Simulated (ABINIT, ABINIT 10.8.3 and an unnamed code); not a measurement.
## Do two plane-wave codes agree on BP (F-43m)?

Aim: repeat a many-body step on BP (F-43m) in a second program.

Calculated with ABINIT 10.8.3 and the unnamed code; PBE and many-body steps on it, plane waves.

## Step 1: Starting point

Symmetry: F-43m, No. 216, cubic system. Conventional cell: a = 4.538 Å, b = 4.538 Å, c = 4.538 Å, α = 90.00°, β = 90.00°, γ = 90.00°. B has 4 P at 1.97 Å nearest. Nearest to P lie 4 B at 1.97 Å. Farther neighbours are not listed.

The cell and positions come from the Crystallography Open Database and are kept as given unless a step says otherwise.

## Step 2: Empty states on the mesh, 6×6×6 mesh, 436 bands

This step: ABINIT 10.8.3; DFT, PBE, plane waves, norm-conserving pseudopotentials.

The sums over transitions need many empty states on a uniform mesh; this step solves for them.

File run.abi:

```
acell 3*1.0 Angstrom
rprim 
  0.000000000000 2.269000000000 2.269000000000
  2.269000000000 0.000000000000 2.269000000000
  2.269000000000 2.269000000000 0.000000000000
ntypat 2
znucl 5 15
natom 2
typat 1 2
xred 
  0.000000000000 0.000000000000 0.000000000000
  0.250000000000 0.250000000000 0.250000000000
pp_dirpath "pseudos"
pseudos "B.upf, P.upf"
ecut 34
ngkpt 6 6 6
nshiftk 1
shiftk 0 0 0
kptopt 1
chksymbreak 0
irdden 1
istwfk *1
nband 436
prtvol 0
optdriver 6
gwr_task "HDIAGO"
paral_kgb 0
occopt 1
indata_prefix "in"
outdata_prefix "out"
tmpdata_prefix "tmp"
```

On the command line:

```
> OMP_NUM_THREADS=1 mpirun -n 4 abinit run.abi > log
```

Numbers of over 12 decimals in the logs are rounded to 6 here.

What it wrote:

```text
.Version 10.8.3 of ABINIT. v10.8.2 released Aug 2026.

 Symmetries : space group F-4 3 m (#216); Bravais cF (face-center cubic)
[... echo of the input left out ...]
== DATASET  1 ==================================================================
-   mpi_nproc: 4, omp_nthreads: 1 (-1 if OMP is not activated)

--- !DatasetInfo
iteration_state: {dtset: 1, }
dimensions: {natom: 2, nkpt: 16, mband: 436, nsppol: 1, nspinor: 1, nspden: 1, mpw: 1524, }
cutoff_energies: {ecut:  34.0, pawecutdg:  -1.0, }
[...]
Indirect band gap semiconductor
 Fundamental gap:     1.347 (eV)
   VBM:     7.266 (eV) at k: [ 0.0000E+00,  0.0000E+00,  0.0000E+00]
   CBM:     8.613 (eV) at k: [ 5.0000E-01,  5.0000E-01,  0.0000E+00]
 Direct gap:         3.407 (eV) at k: [ 0.0000E+00,  0.0000E+00,  0.0000E+00]

== END DATASET(S) ==============================================================
================================================================================

 -outvars: echo values of variables after computation  --------
           etotal      0.0000000000E+00
            nband         436
             nkpt          16
          spgroup         216
 [... the other variables as echoed above ...]

 Calculation completed.
```

Numbers from this step:

```yaml
gap: 1.347 eV
k_of_the_valence_top: 0, 0, 0
k_of_the_conduction_bottom: 0.5, 0.5, 0
least_direct_gap: 3.407 eV
k_points_computed: 16
lowest_point_of_the_top_converged_band_above_the_valence_top: 376.2079 eV
```

On this mesh the gap is 1.347 eV.

The density comes from a self-consistent run that is not shown.

## Step 3: Screening, 6×6×6 mesh, 177 bands, screening to 283 eV

The RPA dielectric matrix is built and inverted for each q.

This step: RPA screening on PBE, plane waves, norm-conserving pseudopotentials.

Changes to run.abi since step 2:

```diff
@@ -20,10 +20,11 @@
 chksymbreak 0
-irdden 1
 istwfk *1
-nband 436
-prtvol 0
-optdriver 6
-gwr_task "HDIAGO"
-paral_kgb 0
 occopt 1
+irdwfk 1
+optdriver 3
+nband 177
+ecuteps 10.4
+inclvkb 2
+awtr 1
+symchi 1
 indata_prefix "in"
```

What it wrote:

```text
.Version 10.8.3 of ABINIT. v10.8.2 released Aug 2026.

 Symmetries : space group F-4 3 m (#216); Bravais cF (face-center cubic)
[... echo of the input left out ...]
== DATASET  1 ==================================================================
-   mpi_nproc: 4, omp_nthreads: 1 (-1 if OMP is not activated)

--- !DatasetInfo
iteration_state: {dtset: 1, }
dimensions: {natom: 2, nkpt: 16, mband: 177, nsppol: 1, nspinor: 1, nspden: 1, mpw: 1524, }
cutoff_energies: {ecut:  34.0, pawecutdg:  -1.0, }
electrons: {nelect:   8.00000000E+00, charge:   0.00000000E+00, occopt:   1.00000000E+00, tsmear:   1.00000000E-02, }

 SCREENING: Calculation of the susceptibility and dielectric matrices

 Based on a program developped by R.W. Godby, V. Olevano, G. Onida, and L. Reining.
 Incorporated in ABINIT by V. Olevano, G.-M. Rignanese, and M. Torrent.
.Using double precision arithmetic ; gwpc =  8

[... cell and pseudopotentials left out ...]
--------------------------------------------------------------------------------

 ==== K-mesh for the wavefunctions ====
 Number of points in the irreducible wedge :    16
[... list of points left out ...]
 Together with 24 symmetry operations and time-reversal symmetry
 yields   216 points in the full Brillouin Zone.

 ==== Q-mesh for the screening function ====
 Number of points in the irreducible wedge :    16
[... list of points left out ...]
 Together with 24 symmetry operations and time-reversal symmetry
 yields   216 points in the full Brillouin Zone.

 setmesh: FFT mesh size selected  =    25x   25x   25
          total number of points  =        15625

 vcoul_init : cutoff-mode = AUXILIARY_FUNCTION
 q-points for optical limit:   1
     1)      0.000010    0.000020    0.000030

- screening: taking advantage of time-reversal symmetry
- Maximum band index for partially occupied states nbvw = 4
- Remaining bands to be divided among processors   nbcw = 173
- Number of bands treated by each node ~43

 Number of electrons calculated from density =    8.0000; Expected =    8.0000
 average of density, n =  0.050741
 r_s =    1.6757
 omega_plasma =   21.7288 [eV]

 calculating chi0 at frequencies [eV] :
  1    0.000000E+00    0.000000E+00
  2    0.000000E+00    2.172879E+01

--------------------------------------------------------------------------------
  q-point number  1        q = ( 0.000000, 0.000000, 0.000000) [r.l.u.]
--------------------------------------------------------------------------------
[... chi0 elements left out ...]
 For q-point:  0.000010 0.000020 0.000030
  dielectric constant =   9.7363
  dielectric constant without local fields =  10.6503

  Average fulfillment of the sum rule on Im[epsilon] for q-point    1 :     94.75  [%]
[... wings left out ...]
  q-point number  2        q = ( 0.166667, 0.000000, 0.000000) [r.l.u.]
--------------------------------------------------------------------------------
[... chi0 elements left out ...]
  Average fulfillment of the sum rule on Im[epsilon] for q-point    2 :     95.91  [%]

 [... 14 further q-points ...]
```

Numbers from this step:

| Quantity | Value |
| --- | --- |
| ε∞ with local fields, on this mesh, along the program's q direction | 9.736 |
| the same without local fields | 10.65 |
| plasma frequency | 21.73 eV |
| plane waves in the screening matrix | 259 |

Local fields lower ε∞ by 9 %.

## Step 4: ABINIT, norm-conserving, Godby-Needs plasmon pole

The self-energy is evaluated for the states that the input lists, and the levels follow from it, in one-shot runs by the linearised quasiparticle equation.

This step: G0W0 on PBE, plane waves, norm-conserving pseudopotentials.

Changes to run.abi since step 3:

```diff
@@ -23,8 +23,17 @@
 irdwfk 1
-optdriver 3
+optdriver 4
 nband 177
+gwcalctyp 0
+ecutsigx 34
+symsigma 1
+nkptgw 2
+kptgw 
+  0.0000000000 0.0000000000 0.0000000000
+  0.5000000000 0.5000000000 0.0000000000
+bdgw 
+  2 7
+  3 6
 ecuteps 10.4
-inclvkb 2
-awtr 1
-symchi 1
+irdscr 1
+ppmodel 1
 indata_prefix "in"
```

What it wrote:

```text
.Version 10.8.3 of ABINIT. v10.8.2 released Aug 2026.

 Symmetries : space group F-4 3 m (#216); Bravais cF (face-center cubic)
[... echo of the input left out ...]
== DATASET  1 ==================================================================
-   mpi_nproc: 4, omp_nthreads: 1 (-1 if OMP is not activated)

--- !DatasetInfo
iteration_state: {dtset: 1, }
dimensions: {natom: 2, nkpt: 16, mband: 177, nsppol: 1, nspinor: 1, nspden: 1, mpw: 1524, }
cutoff_energies: {ecut:  34.0, pawecutdg:  -1.0, }
electrons: {nelect:   8.00000000E+00, charge:   0.00000000E+00, occopt:   1.00000000E+00, tsmear:   1.00000000E-02, }

 SIGMA: Calculation of the GW corrections

 Based on a program developped by R.W. Godby, V. Olevano, G. Onida, and L. Reining.
 Incorporated in ABINIT by V. Olevano, G.-M. Rignanese, and M. Torrent.
.Using double precision arithmetic ; gwpc =  8

[... cell and pseudopotentials left out ...]
--------------------------------------------------------------------------------

 ==== K-mesh for the wavefunctions ====
 Number of points in the irreducible wedge :    16
[... list of points left out ...]
 Together with 24 symmetry operations and time-reversal symmetry
 yields   216 points in the full Brillouin Zone.

 ==== Q-mesh for screening function ====
 Number of points in the irreducible wedge :    16
[... list of points left out ...]
 Together with 24 symmetry operations and time-reversal symmetry
 yields   216 points in the full Brillouin Zone.

 vcoul_init : cutoff-mode = AUXILIARY_FUNCTION
 q-points for optical limit:   1
     1)      0.000010    0.000020    0.000030
 setmesh: FFT mesh size selected  =    32x   32x   32
          total number of points  =        32768

 Number of electrons calculated from density =    8.0000; Expected =    8.0000
 average of density, n =  0.050741
 r_s =    1.6757
 omega_plasma =   21.7288 [eV]

 === KS Band Gaps ===
  >>>> For spin  1
   Minimum direct gap =   3.4068 [eV], located at k-point      :   0.0000  0.0000  0.0000
   Fundamental gap    =   1.3473 [eV], Top of valence bands at :   0.0000  0.0000  0.0000
                                       Bottom of conduction at :   0.5000  0.5000  0.0000
 SIGMA fundamental parameters:
 PLASMON POLE MODEL  1
 number of plane-waves for SigmaX                 1459
 number of plane-waves for SigmaC and W            259
 number of plane-waves for wavefunctions          1459
 number of bands                                   177
 number of independent spin polarizations            1
 number of spinorial components                      1
 number of k-points in IBZ                          16
 number of q-points in IBZ                          16
 number of symmetry operations                      24
 number of k-points in BZ                          216
 number of q-points in BZ                          216
 number of frequencies for dSigma/dE                 9
 frequency step for dSigma/dE [eV]                0.25
 number of omega for Sigma on real axis              0
 max omega for Sigma on real axis  [eV]           0.00
 zcut for avoiding poles [eV]                     0.10

 EPSILON^-1 parameters (SCR file):
 dimension of the eps^-1 matrix on file            259
 dimension of the eps^-1 matrix used               259
 number of plane-waves for wavefunctions          1459
 number of bands                                   177
 number of q-points in IBZ                          16
 number of frequencies                               2
 number of real frequencies                          1
 number of imag frequencies                          1

 matrix elements of self-energy operator (all in [eV])

 Perturbative Calculation

--- !SelfEnergy_ee
iteration_state: {dtset: 1, }
kpoint     : [   0.000,    0.000,    0.000, ]
spin       : 1
KS_gap     :    3.407
QP_gap     :    4.286
Delta_QP_KS:    0.880
data: !SigmaeeData |
     Band     E0 <VxcDFT>   SigX SigC(E0)      Z dSigC/dE  Sig(E)    E-E0       E
        2   7.266 -13.300 -15.048   0.885   0.791  -0.264 -13.983  -0.683   6.582
        3   7.266 -13.300 -15.048   0.885   0.791  -0.264 -13.983  -0.683   6.582
        4   7.266 -13.300 -15.048   0.885   0.791  -0.264 -13.983  -0.683   6.582
        5  10.672 -12.025  -7.238  -4.540   0.793  -0.261 -11.829   0.196  10.869
        6  10.672 -12.025  -7.238  -4.540   0.793  -0.261 -11.829   0.196  10.869
        7  10.672 -12.025  -7.238  -4.540   0.793  -0.261 -11.829   0.196  10.869

--- !SelfEnergy_ee
iteration_state: {dtset: 1, }
kpoint     : [   0.500,    0.500,    0.000, ]
spin       : 1
KS_gap     :    5.461
QP_gap     :    6.360
Delta_QP_KS:    0.899
data: !SigmaeeData |
     Band     E0 <VxcDFT>   SigX SigC(E0)      Z dSigC/dE  Sig(E)    E-E0       E
        3   3.152 -12.497 -15.992   2.390   0.772  -0.295 -13.350  -0.853   2.299
        4   3.152 -12.497 -15.992   2.390   0.772  -0.295 -13.350  -0.853   2.299
        5   8.613 -10.826  -6.523  -4.246   0.804  -0.243 -10.780   0.046   8.659
        6   8.933 -10.680  -6.271  -4.287   0.809  -0.236 -10.581   0.099   9.031

== END DATASET(S) ==============================================================
================================================================================

 -outvars: echo values of variables after computation  --------
           etotal      0.0000000000E+00
            nband         177
             nkpt          16
          spgroup         216
 [... the other variables as echoed above ...]

 Calculation completed.
```

Numbers from this step:

* G0W0 gap on the points computed: 2.077 eV
* starting gap on the mesh: 1.347 eV
* k of the valence top: 0, 0, 0
* k of the conduction bottom: 0.5, 0.5, 0
* Z at the valence top: 0.791
* Z at the conduction bottom: 0.804
* least direct G0W0 gap on the computed points: 4.287 eV

The gap on the mesh goes from 1.35 eV to 2.08 eV, a correction of +0.73 eV.

## Step 5: unnamed code, norm-conserving, Godby-Needs plasmon pole

This step: unnamed code; G0W0 on PBE, plane waves, norm-conserving pseudopotentials.

Now the one-shot GW correction: screening in the RPA, then the self-energy of the levels asked for.

File input.yaml:

```yaml
crystal:
  lattice:
    - [0.0, 2.269, 2.269]
    - [2.269, 0.0, 2.269]
    - [2.269, 2.269, 0.0]
  atoms:
    - { symbol: B, position: [0.0, 0.0, 0.0] }
    - { symbol: P, position: [0.25, 0.25, 0.25] }
kpoints:
  mp_grid: { grid: [6, 6, 6] }
hamiltonian:
  xc: pbe
  pseudopotentials: { kind: nc, accuracy: standard }
scf:
  occupations: { method: fixed }
gw:
  n_empty_bands: 173
  ecut_chi: 283.0
  qp_bands: [v2, c2]
  qp_kpoints: [[0.0, 0.0, 0.0], [0.5, 0.5, 0.0]]
  screening: { model: godby_needs }
  pair_densities: pseudo
  plasmon_pole_fit_frequency: 21.7288
basis:
  ecutwfc: 925.19
```

On the command line:

```
> dft run input.yaml --threads 4 --pin off --max-ram 14745MiB --backend cpu --events-out ev --progress --plain --runs-dir out
```

What it wrote:

```text
Warning: basis.ecutwfc = 925.19 eV is below the records' recommended 1034.032677 eV, and the density's cutoff is lower with it unless basis.ecutrho_ratio is high enough to keep the records' density cutoff: compare with a run at a higher cutoff
Engine: dft, x86_64-unknown-linux-gnu
Pseudopotentials: kind: nc
Pseudopotential: B, nc, valence charge 3, recommended cutoff 1034.032677 eV (normal), B.nc.paw (PseudoDojo's, or run here from an input of PseudoDojo's; its table is named by hamiltonian.pseudopotentials.accuracy)
Pseudopotential: P, nc, valence charge 5, recommended cutoff 598.650497 eV (normal), P.nc.paw (PseudoDojo's, or run here from an input of PseudoDojo's; its table is named by hamiltonian.pseudopotentials.accuracy)
Functional definition: PBE
  parameter kappa = 0.804
  parameter beta = 0.066725
  exchange = pbe_x(kappa = kappa, mu = beta*pi^2/3)
  correlation = pbe_c(beta = beta)
Crystal: 2 atoms, lattice volume = 23.363 Å³
Basis set: ecut = 925.19 eV, 1459 PW (Γ)
Bands: 8, of which v1, the nominal top of the filled ones, is band 4 counted from 1 (3 counted from 0)
Symmetry: 24 space group operations
Space group: F-43m (ITA 216), of the structure as read, at distance tolerance 2.9e-5 Å
k-points: 16 of 216 (time reversal used)
Non-local potential: B, projectors of the file, l = 0: 2, l = 1: 2
Non-local potential: P, projectors of the file, l = 0: 2, l = 1: 2, l = 2: 2
Initial density: superposition of atomic densities (chi_scale 0.1, normalization cell, long waves kept (reshape's long-wave potential 0.00 eV rms))
Initial wavefunctions: pseudopotential atomic-orbital guess
Functional: x = pbe(κ = 0.804, μ = 0.219515), c = pbe(β = 0.066725)
SCF iter   1: F=—  HF=-269.991884 eV  |F-HF|=—  |Δ(HF+E_count)|=         —  Δρ=9.23e-2  dr2=2.22e0  ethr=3.10e-3  ⟨swp⟩=4.2  Hψ=933  notcnv=0  defer=23
preconditioner: auto → none  [insulator: Δε(μ)=2.051 eV  Ē_g=12.937 eV  n_scr=0 (ndim 8)  ℏωp=21.7 eV  f_vac=0.000  ε∞_Penn≈3.8]
SCF iter   2: F=—  HF=-269.322524 eV  |F-HF|=—  |Δ(HF+E_count)|=   6.69e-1  Δρ=3.01e-2  dr2=1.57e-1  ethr=3.10e-3  ⟨swp⟩=3.1  Hψ=387  notcnv=0  defer=26
SCF iter   3: F=—  HF=-269.290081 eV  |F-HF|=—  |Δ(HF+E_count)|=   3.24e-2  Δρ=1.19e-2  dr2=2.05e-2  ethr=1.97e-3  ⟨swp⟩=2.6  Hψ=191  notcnv=0  defer=27
SCF iter   4: F=—  HF=-269.287993 eV  |F-HF|=—  |Δ(HF+E_count)|=   2.09e-3  Δρ=1.35e-3  dr2=1.96e-4  ethr=2.57e-4  ⟨swp⟩=2.6  Hψ=204  notcnv=0  defer=27
SCF iter   5: F=—  HF=-269.288100 eV  |F-HF|=—  |Δ(HF+E_count)|=   1.07e-4  Δρ=1.40e-4  dr2=3.06e-6  ethr=2.45e-6  ⟨swp⟩=2.5  Hψ=208  notcnv=0  defer=28
SCF iter   6: F=—  HF=-269.288102 eV  |F-HF|=—  |Δ(HF+E_count)|=   1.60e-6  Δρ=1.84e-5  dr2=1.01e-7  ethr=3.83e-8  ⟨swp⟩=2.3  Hψ=189  notcnv=0  defer=12
SCF iter   7: F=-269.288102 eV  HF=-269.288102 eV  |F-HF|=5.71e-10  |Δ(HF+E_count)|=   2.14e-8  Δρ=2.50e-6  dr2=1.44e-9  ethr=1.25e-9  ⟨swp⟩=4.6  Hψ=701  notcnv=0
SCF 1 converged in 7 iterations: F = -269.288102 eV  dr2 = 1.44e-9
NSCF: frozen V_eff on 16 k-points
G₀W₀ screening: q 1/16
[... further progress lines ...]
NSCF: frozen V_eff on 1 k-points
NSCF: frozen V_eff on 1 k-points
SCF converged after 7 iterations
Free energy (F): -269.288102 eV
Harris-Foulkes:  -269.288102 eV  (|F-HF|=5.71e-10)
Internal energy: -269.288102 eV  (E = F + TS)
E sigma→0 (E₀):  -269.288102 eV
Fermi energy:    9.246529 eV
--- Per-component energies (eV) ---
  E_band       = 22.044870
  E_kinetic    = 126.468958
  E_local      = -65.059668  (includes V_loc(G=0)·N_el)
  E_nonlocal   = 28.012121
  E_hartree    = 17.200598
  E_xc         = -90.418592
  E_vxc        = -101.777587  (∫ρ·V_xc dr)
  E_ewald      = -285.491518
  E_smearing   = -0.000000  (= −TS)
  E_closure    = -0.000000  (closes the sum)
  Σ components = -269.288102   (vs F -269.288102, Δ=0.00e0)
--- Band table (eV; the first three rows and the last of 16) ---
  k-point 0: bands = ["-6.2144", "9.2465", "9.2465", "9.2465", "12.6511", "12.6511", "12.6511", "16.6046"]
  k-point 1: bands = ["-5.7166", "6.4121", "8.5821", "8.5821", "13.2650", "13.5533", "13.5533", "17.8966"]
  k-point 2: bands = ["-4.2995", "2.5173", "7.7784", "7.7784", "13.1403", "14.1046", "14.1046", "19.3527"]
  k-point 15: bands = ["-1.1627", "1.0270", "3.9486", "4.0714", "13.0815", "13.6975", "18.3472", "19.0098"]
--- G₀W₀: ω_p = 21.7288 eV, 216 q-points, 173 empty bands' worth ---
  eigenvalues of the whole cell's RPA ε∞ on this k-mesh (on a slab, of 1 + 4πα/V) = 9.7421, 9.7421, 9.7421; static W/v taken at q = 0 is 0.102647
  GN-PPA: 2333300/13660497 pairs with Re ω̃² < 0 across q-mesh
  bands read: the sum over 177 bands ends inside a degenerate multiplet in 1 slot, whose members it reads at an even weight; the widest, k=2: bands 177 to 178 (counted from 1) at 1/2 each
    ik  band        ε_KS         Σx   Σc(E_QP)       V_xc       Z   E_QP_lin       E_QP  E_QP is
     0     3      9.2465   -15.0813     1.0734   -13.2991  0.7902     8.5356     8.5377  root
     0     4      9.2465   -15.0813     1.0734   -13.2991  0.7902     8.5356     8.5377  root
     0     5     12.6511    -7.2381    -4.6043   -12.0252  0.7922    12.8340    12.8338  root
     0     6     12.6511    -7.2381    -4.6043   -12.0252  0.7922    12.8340    12.8338  root
    12     3      5.1316   -16.0255     2.6626   -12.4961  0.7721     4.2593     4.2647  root
    12     4      5.1316   -16.0255     2.6626   -12.4961  0.7721     4.2593     4.2647  root
    12     5     10.5912    -6.5242    -4.2681   -10.8266  0.8035    10.6255    10.6254  root
    12     6     10.9113    -6.2719    -4.3205   -10.6802  0.8088    10.9991    10.9991  root
```

Elapsed: 17 s, on 4 threads; peak memory 0.9 GiB; 55 s of CPU time.

The column dr2 measures how far the density is from self-consistency, as an energy; F and HF (Harris–Foulkes) agree once it is small.

This step gave:

```yaml
g0w0_gap_on_the_points_computed: 2.088 eV
starting_gap_on_the_mesh: 1.345 eV
z_at_the_valence_top: 0.7902
z_at_the_conduction_bottom: 0.8035
k_of_the_valence_top: 0, 0, 0
k_of_the_conduction_bottom: 0, -0.5, -0.5
gap_by_the_linearised_equation: 2.090 eV
```

Against G0W0 in ABINIT (6×6×6 mesh, 177 bands, screening to 283 eV, Godby-Needs plasmon pole), the gap moves by +0.011 eV.

[end of part 1 of 2]

[Paths, hosts, dates, memory and timing lines, banners, echoed tables and standing remarks are left out of the program output.]

[Logs are printed without paths, hosts, clocks, repeated set-up lines and the standing remarks that a program may print on its own settings, such as how far it seeks lower states.]

[Runs of the session that timed out or met a known fault of the program may be left out.]

[Hosts, paths, dates, database ids (printed as entryN), source tags and the programs' standing remarks are cut or masked in the printed files.]

[G0W0 gaps are taken among the corrected bands and points alone; a level outside them can change the order at an edge.]

[Where the unnamed code stands beside ABINIT at settings called matched, ABINIT's density can come from a denser mesh and the files from another edition; pairs whose starting gaps differed by over 0.03 eV were left out, so agreement reads better than it is.]
